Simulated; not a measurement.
# Charge state 0 of V_Th in ThSiO4 (I4_1/amd)

Aim: the structure, spin and electronic states of V_Th in ThSiO4 (I4_1/amd) with charge 0. The model is a cell of 96 host atoms with 1 Th taken out.

Method: plane-wave PAW DFT, PBEsol; relaxation and single points of a defect supercell.

## 1. Set-up

The cell holds 95 atoms: 15 Th, 16 Si and 64 O. Cell: a = 11.891 Å, b = 11.891 Å, c = 11.891 Å, α = 106.3°, β = 106.3°, γ = 116.0°. It derives from ThSiO4 (space group I4_1/amd). Nearest the centre at fractional (0.750, 0.750, 0.500): O94 at 2.36 Å, O79 at 2.36 Å, O89 at 2.36 Å, O82 at 2.36 Å, O56 at 2.45 Å, O48 at 2.45 Å, O88 at 2.45 Å, O81 at 2.45 Å.

Known beforehand: the electronic dielectric constant, (3.70, 3.70, 3.93), and the static one, (13.49, 13.49, 12.00), from a response run on this crystal (DFPT, PBEsol) at that run's own cell.

The cell's shortest repeat is 11.9 Å.

## 2. Relaxation, PBEsol

Random displacements of about 0.05 Å break the site symmetry at the start, so that the relaxation can reach a distorted minimum if there is one. Forces are taken at the zone centre alone.

A first try with fixed occupations did not converge (60 cycles in all, 36 s). This run has a Fermi–Dirac width of 0.01 eV.

q0.relax_smeared/input.yaml reads:

```yaml
crystal:
  lattice:
    - [-3.56516472, 3.56516472, 3.15100378]
    - [3.56516472, -3.56516472, 3.15100378]
    - [3.56516472, 3.56516472, -3.15100378]
  atoms:
    - { symbol: Th, position: [0.5, 0.5, 0.0] }
    - { symbol: Th, position: [0.25, 0.75, 0.5] }
    - { symbol: Si, position: [0.0, 0.0, 0.0] }
    - { symbol: Si, position: [0.75, 0.25, 0.5] }
    - { symbol: O, position: [0.166937, 0.344175, 0.177237] }
    - { symbol: O, position: [0.7397, 0.416937, 0.322763] }
    - { symbol: O, position: [0.094175, 0.416937, 0.677237] }
    - { symbol: O, position: [0.166937, 0.9897, 0.822763] }
    - { symbol: O, position: [0.655825, 0.833063, 0.822763] }
    - { symbol: O, position: [0.583063, 0.2603, 0.677237] }
    - { symbol: O, position: [0.583063, 0.905825, 0.322763] }
    - { symbol: O, position: [0.0103, 0.833063, 0.177237] }
  supercell: [2, 2, 2]
  defects: [{ vacancy: 84 }]
basis:
  ecutwfc: 420
  xc_grid: 2
hamiltonian:
  xc: pbesol
  pseudopotentials: { kind: paw, paw: { folder: soft_1 }, xc_functional: pbe }
kpoints:
  mp_grid: { grid: [1, 1, 1] }
scf:
  occupations: { method: fermi_dirac, width: 0.01 }
  max_iter: 60
output:
  forces: true
  charged_corrections:
    epsilon: [3.7, 3.7, 3.93]
    static_epsilon: [13.49, 13.49, 12.0]
    defect_position: [0.75, 0.75, 0.5]
relax:
  f_tol: 0.02
  max_steps: 60
  random_displacement: { amplitude: 0.05, seed: 3247 }
checkpoint:
  write: "../q0.relax_smeared.run"
  compress: false
  write_wavefunctions: true
  write_every: 100000
```

Run with:

```
$ dft run input.yaml --threads 4 --pin off --max-ram 17899MiB --backend cpu --events-out ev --progress --plain --runs-dir out
```

Numbers of over 12 decimals in the logs are rounded to 6 here.

The log of the run:

```text
[... repeated set-up lines and file paths are left out, and long positions are rounded to six places ...]
Engine: dft, aarch64-unknown-linux-gnu
Pseudopotentials: kind: paw
Pseudopotential: Th, paw, valence charge 12, recommended cutoff 420 eV (normal), soft_1/Th.paw
Pseudopotential: Si, paw, valence charge 4, recommended cutoff 420 eV (normal), soft_1/Si.paw
Pseudopotential: O, paw, valence charge 6, recommended cutoff 420 eV (normal), soft_1/O.paw
Functional definition: PBEsol
  exchange = pbesol_x
  correlation = pbesol_c
Crystal: 95 atoms, lattice volume = 1281.617 Å³
Basis set: ecut = 420 eV, 25017 PW (Γ), exchange–correlation on 160×160×160 points (8 copies of the dense FFT grid, shifted against one another)
Bands: 409, of which v1, the nominal top of the filled ones, is band 314 counted from 1 (313 counted from 0)
Symmetry: 1 space group operations
k-points: 1
Non-local potential: Th, projectors of the file, l = 0: 3, l = 1: 2, l = 2: 2, l = 3: 3
Non-local potential: Si, projectors of the file, l = 0: 2, l = 1: 2, l = 2: 1
Non-local potential: O, projectors of the file, l = 0: 2, l = 1: 2, l = 2: 1
PAW form: soft (Blöchl's): semilocal exchange-correlation on the pseudo side does not see the compensation charge
PAW frozen core: Th, regenerated for the run's functional, and the local potential with it (the file was generated under x = pbe(κ = 0.804, μ = 0.219515), c = pbe(β = 0.066725))
PAW frozen core: Si, regenerated for the run's functional, and the local potential with it (the file was generated under x = pbe(κ = 0.804, μ = 0.219515), c = pbe(β = 0.066725))
PAW frozen core: O, regenerated for the run's functional, and the local potential with it (the file was generated under x = pbe(κ = 0.804, μ = 0.219515), c = pbe(β = 0.066725))
PAW one-centre angular grid: Th, 590 points (default); XC on 64 Gauss nodes
PAW one-centre angular grid: Si, 110 points (default); XC on 64 Gauss nodes
PAW one-centre angular grid: O, 110 points (default); XC on 64 Gauss nodes
Initial density: superposition of atomic densities (chi_scale 0.1, normalization cell, long waves kept (reshape's long-wave potential 0.45 eV rms))
Initial wavefunctions: pseudopotential atomic-orbital guess
Functional: x = pbesol(κ = 0.804, μ = 0.123457), c = pbesol(β = 0.046)
SCF iter   1: F=—  HF=-241934.420332 eV  |F-HF|=—  |Δ(HF+E_count)|=         —  Δρ=7.52e-2  dr2=1.32e2  ethr=3.10e-3  ⟨swp⟩=7.0  Hψ=1566  notcnv=0  defer=22
preconditioner: auto → Resta (q_TF=auto, 2.422 Å⁻¹)  ε∞=5.8  [insulator: Δε(μ)=0.088 eV  Ē_g=11.574 eV  σ=0.010 eV  W_gap=0.98  n_scr=296 (ndim 8)  ℏωp=25.4 eV  f_vac=0.003  D(μ)=4.76/eV (n_scr^D=12)  ε∞_Penn≈5.8]
SCF iter   2: F=—  HF=-241912.898559 eV  |F-HF|=—  |Δ(HF+E_count)|=    2.15e1  Δρ=5.09e-2  dr2=5.31e1  ethr=3.10e-3  ⟨swp⟩=3.0  Hψ=798  notcnv=0  defer=80
SCF iter   3: F=—  HF=-241907.656178 eV  |F-HF|=—  |Δ(HF+E_count)|=    5.24e0  Δρ=5.06e-2  dr2=6.07e1  ethr=3.10e-3  ⟨swp⟩=3.0  Hψ=738  notcnv=0  defer=79
SCF iter   4: F=—  HF=-241906.768700 eV  |F-HF|=—  |Δ(HF+E_count)|=   8.87e-1  Δρ=3.66e-2  dr2=1.86e1  ethr=3.10e-3  ⟨swp⟩=4.0  Hψ=502  notcnv=0  defer=79
SCF iter   5: F=—  HF=-241904.509021 eV  |F-HF|=—  |Δ(HF+E_count)|=    2.26e0  Δρ=1.67e-2  dr2=5.16e0  ethr=2.97e-3  ⟨swp⟩=2.0  Hψ=506  notcnv=0  defer=79
SCF iter   6: F=—  HF=-241904.342001 eV  |F-HF|=—  |Δ(HF+E_count)|=   1.67e-1  Δρ=1.13e-2  dr2=2.04e0  ethr=8.22e-4  ⟨swp⟩=5.0  Hψ=334  notcnv=0  defer=79
SCF iter   7: F=—  HF=-241904.409894 eV  |F-HF|=—  |Δ(HF+E_count)|=   6.79e-2  Δρ=1.87e-2  dr2=7.04e0  ethr=3.24e-4  ⟨swp⟩=5.0  Hψ=499  notcnv=0  defer=79  recentre
SCF iter   8: F=—  HF=-241904.335002 eV  |F-HF|=—  |Δ(HF+E_count)|=   7.49e-2  Δρ=1.04e-2  dr2=1.64e0  ethr=3.24e-4  ⟨swp⟩=6.0  Hψ=341  notcnv=0  defer=79
SCF iter   9: F=—  HF=-241904.288741 eV  |F-HF|=—  |Δ(HF+E_count)|=   4.63e-2  Δρ=4.42e-3  dr2=3.60e-1  ethr=2.62e-4  ⟨swp⟩=2.0  Hψ=476  notcnv=0  defer=79
SCF iter  10: F=—  HF=-241904.285296 eV  |F-HF|=—  |Δ(HF+E_count)|=   3.44e-3  Δρ=2.30e-3  dr2=1.05e-1  ethr=5.73e-5  ⟨swp⟩=4.0  Hψ=333  notcnv=0  defer=79
SCF iter  11: F=—  HF=-241904.285350 eV  |F-HF|=—  |Δ(HF+E_count)|=   5.42e-5  Δρ=1.72e-3  dr2=5.16e-2  ethr=1.68e-5  ⟨swp⟩=6.0  Hψ=343  notcnv=0  defer=80
SCF iter  12: F=—  HF=-241904.284487 eV  |F-HF|=—  |Δ(HF+E_count)|=   8.63e-4  Δρ=8.47e-4  dr2=1.25e-2  ethr=8.21e-6  ⟨swp⟩=3.0  Hψ=332  notcnv=0  defer=79
SCF iter  13: F=—  HF=-241904.284426 eV  |F-HF|=—  |Δ(HF+E_count)|=   6.12e-5  Δρ=4.22e-4  dr2=3.31e-3  ethr=1.99e-6  ⟨swp⟩=2.0  Hψ=336  notcnv=0  defer=79
SCF iter  14: F=—  HF=-241904.286780 eV  |F-HF|=—  |Δ(HF+E_count)|=   2.35e-3  Δρ=2.22e-4  dr2=7.60e-4  ethr=5.27e-7  ⟨swp⟩=2.0  Hψ=568  notcnv=0  defer=79
SCF iter  15: F=—  HF=-241904.286769 eV  |F-HF|=—  |Δ(HF+E_count)|=   1.07e-5  Δρ=1.09e-4  dr2=2.37e-4  ethr=1.21e-7  ⟨swp⟩=2.0  Hψ=331  notcnv=0  defer=79
SCF iter  16: F=—  HF=-241904.286771 eV  |F-HF|=—  |Δ(HF+E_count)|=   1.97e-6  Δρ=5.22e-5  dr2=5.44e-5  ethr=3.77e-8  ⟨swp⟩=2.0  Hψ=331  notcnv=0  defer=79
SCF iter  17: F=—  HF=-241904.286771 eV  |F-HF|=—  |Δ(HF+E_count)|=   5.13e-7  Δρ=3.82e-5  dr2=2.86e-5  ethr=8.66e-9  ⟨swp⟩=2.0  Hψ=372  notcnv=0  defer=79
SCF iter  18: F=-241904.286767 eV  HF=-241904.286771 eV  |F-HF|=3.84e-6  |Δ(HF+E_count)|=   4.31e-8  Δρ=1.56e-5  dr2=4.49e-6  ethr=1.59e-9  ⟨swp⟩=2.0  Hψ=996  notcnv=0
SCF 1 converged in 18 iterations: F = -241904.286767 eV  dr2 = 4.49e-6
  greatest PAW one-centre occupation: 0.981 electrons in one spin orbital (limit 2), on the Th atom at site 61 (counted from 0), in its partial waves of l = 0
relax step   1: F+E_penalty+E_count = -241904.28676701 eV  Δ(F+E_penalty+E_count) = +0.000e0 eV  max|allowed force component| = 3.003e0 eV/Å  Δτ_max = 0.0000 Å  (18 SCF iters, dr2 threshold 1.00e-5 eV, accepted)
[... the SCF cycles and remarks between the steps are left out from here to the last step ...]
relax step   2: F+E_penalty+E_count = -241906.23047426 eV  Δ(F+E_penalty+E_count) = -1.944e0 eV  max|allowed force component| = 1.892e0 eV/Å  Δτ_max = 0.1948 Å  (13 SCF iters, dr2 threshold 1.00e-4 eV, accepted)
relax step   3: F+E_penalty+E_count = -241907.28730213 eV  Δ(F+E_penalty+E_count) = -1.057e0 eV  max|allowed force component| = 2.325e-1 eV/Å  Δτ_max = 0.0855 Å  (15 SCF iters, dr2 threshold 1.00e-4 eV, accepted)
relax step   4: F+E_penalty+E_count = -241907.31512369 eV  Δ(F+E_penalty+E_count) = -2.782e-2 eV  max|allowed force component| = 8.164e-2 eV/Å  Δτ_max = 0.0330 Å  (16 SCF iters, dr2 threshold 3.38e-6 eV, accepted)
relax step   5: F+E_penalty+E_count = -241907.31877389 eV  Δ(F+E_penalty+E_count) = -3.650e-3 eV  max|allowed force component| = 1.277e-2 eV/Å  Δτ_max = 0.0100 Å  (16 SCF iters, dr2 threshold 4.17e-7 eV, accepted)
iter 1 solved again at ethr=3.74e-11 eV; its pass at ethr=3.10e-3 eV (dr2=2.35e-7 eV) is discarded
SCF iter   1: F=—  HF=-241907.318316 eV  |F-HF|=—  |Δ(HF+E_count)|=         —  Δρ=3.62e-6  dr2=2.31e-7  ethr=3.74e-11  ⟨swp⟩=1.0  Hψ=1137  notcnv=0  defer=83
SCF iter   2: F=—  HF=-241907.318774 eV  |F-HF|=—  |Δ(HF+E_count)|=   4.58e-4  Δρ=2.87e-6  dr2=1.03e-7  ethr=3.69e-11  ⟨swp⟩=2.0  Hψ=623  notcnv=0  defer=83
SCF iter   3: F=—  HF=-241907.318774 eV  |F-HF|=—  |Δ(HF+E_count)|=   5.03e-9  Δρ=2.85e-6  dr2=1.48e-7  ethr=1.59e-11  ⟨swp⟩=3.0  Hψ=1027  notcnv=0
SCF iter   4: F=-241907.318774 eV  HF=-241907.318774 eV  |F-HF|=3.25e-8  |Δ(HF+E_count)|=   5.73e-9  Δρ=1.64e-6  dr2=3.76e-8  ethr=1.59e-11  ⟨swp⟩=2.0  Hψ=1037  notcnv=0
SCF 6 converged in 4 iterations: F = -241907.318774 eV  dr2 = 3.76e-8
relax step   6: F+E_penalty+E_count = -241907.31877405 eV  Δ(F+E_penalty+E_count) = -1.544e-7 eV  max|allowed force component| = 1.272e-2 eV/Å  Δτ_max = 0.0000 Å  (4 SCF iters, accepted)
NSCF: frozen V_eff on 1 k-points
the band table was solved once a step of the walk had ended and its energy, with any forces and stress, was formed, with the checks that follow a solve (1829 applications of the Hamiltonian). They found nothing against the state; [...]
SCF converged after 4 iterations
Free energy (F): -241907.318774 eV
Harris-Foulkes:  -241907.318774 eV  (|F-HF|=3.25e-8)
Internal energy: -241907.283594 eV  (E = F + TS)
E sigma→0 (E₀):  -241907.301184 eV
Entropy (-TS):   -0.035180 eV (-0.370 meV/atom)
Fermi energy:    7.077799 eV
--- Per-component energies (eV) ---
  E_band       = -1075.052665
  E_kinetic    = 14944.556821
  E_local      = -31419.483599  (includes V_loc(G=0)·N_el)
  E_nonlocal   = 5972.414618
  E_hartree    = 11138.909922
  E_xc         = -14371.884630
  E_vxc        = -9314.352323  (∫ρ·V_xc dr)
  E_paw        = -193110.567363  (= ΣΔE_a)
  E_vpaw       = -3536.060894  (= ΣTr[D̂ρ^β])
  E_aug_tail   = 0.050200  (compensation charges beyond the density's cutoff)
  E_ewald      = -35066.099563
  E_core_change = 4.819999  (= ΣΔE_core)
  E_smearing   = -0.035180  (= −TS)
  E_closure    = 0.000000  (closes the sum)
  Σ components = -241907.318774   (vs F -241907.318774, Δ=0.00e0)
--- Forces (eV/Å), atoms counted from 1 ---
  atom   1  Th    -0.00633262     0.00317497    -0.00103591
  atom   2  Th    -0.00345273     0.00843367     0.00186838
  [... 12 atoms left out ...]
  atom  15  Si     0.00283306    -0.00429545    -0.00290880
  [... 32 atoms left out ...]
  atom  48  O     -0.00163825    -0.00104799    -0.00221297
  [... 7 atoms left out ...]
  atom  56  O      0.00485270     0.00060671     0.00149548
  [... 22 atoms left out ...]
  atom  79  O      0.00038236    -0.00867712     0.00051372
  [... 1 atom left out ...]
  atom  81  O      0.00108208     0.00138409     0.00111953
  atom  82  O     -0.00363669     0.00096040     0.00121111
  [... 3 atoms left out ...]
  atom  86  Si    -0.00143210     0.00237696     0.00053477
  [... 1 atom left out ...]
  atom  88  O      0.00108798    -0.00163864    -0.00286798
  atom  89  O     -0.00003624     0.00911903     0.00008402
  [... 4 atoms left out ...]
  atom  94  O      0.00657211     0.00104139     0.00232638
  [... 1 atom left out ...]
  max |Σ_I F_I| component: 4.28e-5 eV/Å
--- Band table (eV) ---
  k-point 0: bands = ["-29.5230", "-29.5055", "-29.5052", "-29.5032", [... 401 left out ...] "13.2271", "13.2320", "13.2692", "13.2699"]
--- Relaxed structure (6 steps of the walk, 6 accepted, 0 SCFs on fresh bases) ---
  F+E_penalty+E_count = -241907.31877405 eV   max|allowed force component| = 1.272e-2 eV/Å
  atoms:
    - { symbol: Th, position: [0.250207, 0.249592, 0.000127] }
    - { symbol: Th, position: [0.123362, 0.373047, 0.250507] }
    [... 12 atoms left out ...]
    - { symbol: Si, position: [-0.000435, -0.000544, 0.500299] }
    [... 32 atoms left out ...]
    - { symbol: O, position: [0.017857, 0.925587, 0.592690] }
    [... 7 atoms left out ...]
    - { symbol: O, position: [0.574365, 0.482051, 0.407872] }
    [... 22 atoms left out ...]
    - { symbol: O, position: [0.536940, 0.704740, 0.332394] }
    [... 1 atom left out ...]
    - { symbol: O, position: [0.833250, 0.925305, 0.407958] }
    - { symbol: O, position: [0.794969, 0.627210, 0.332232] }
    [... 3 atoms left out ...]
    - { symbol: Si, position: [0.500547, 0.500429, 0.500309] }
    [... 1 atom left out ...]
    - { symbol: O, position: [0.574806, 0.666754, 0.592657] }
    - { symbol: O, position: [0.872668, 0.704725, 0.668136] }
    [... 4 atoms left out ...]
    - { symbol: O, position: [0.794879, 0.962934, 0.667832] }
    [... 1 atom left out ...]
```

Run time: 93 s. Hardware: 4 threads of Arm Neoverse V2, shared host; peak memory 1.9 GiB; 5.9 min of CPU time.

The steps of the relaxation:

| step | energy less that of the first step (eV) | largest force component (eV/Å) |
| --- | --- | --- |
| 1 | 0.0000 | 3.0035 |
| 2 | -1.9437 | 1.8919 |
| 3 | -3.0005 | 0.2325 |
| 4 | -3.0284 | 0.0816 |
| 5 | -3.0320 | 0.0128 |
| 6 | -3.0320 | 0.0127 |

The atoms that moved most (Å, from the sites as typed, ahead of the random displacement, the mean shift of all atoms taken out):

| atom | dx | dy | dz | length |
| --- | --- | --- | --- | --- |
| Th74 | 0.000 | 0.123 | -0.070 | 0.141 |
| Th50 | 0.122 | -0.001 | 0.070 | 0.141 |
| Th85 | -0.122 | -0.001 | 0.070 | 0.140 |
| Th38 | 0.000 | -0.122 | -0.070 | 0.140 |
| O48 | 0.002 | 0.053 | 0.114 | 0.125 |
| O56 | -0.053 | 0.000 | -0.114 | 0.125 |
| O81 | -0.001 | -0.051 | 0.113 | 0.123 |
| O88 | 0.051 | 0.003 | -0.112 | 0.123 |

The largest force component ends at 0.0127 eV/Å, within the tolerance of 0.02 eV/Å. The energy fell by 3.03 eV, counted from the randomly displaced start.

The atoms nearest to the centre after the run:

| atom | distance (Å) |
| --- | --- |
| O82 | 2.459 |
| O79 | 2.459 |
| O94 | 2.461 |
| O89 | 2.464 |
| O81 | 2.570 |
| O48 | 2.574 |
| O88 | 2.575 |
| O56 | 2.576 |

(Part 1 of 2 ends here.)

[Logs are printed without paths, hosts, clocks, repeated set-up lines and the standing remarks that a program may print on its own settings, such as how far it seeks lower states.]

[Hosts, paths, dates, database ids (printed as entryN), source tags and the programs' standing remarks are cut or masked in the printed files.]

[A defect's name tells the site on which it was built; relaxed atoms can leave that site.]

[For some hosts the program warned that the k-mesh of the response run may be too coarse for force constants and the static dielectric constant; such warnings are not shown here.]
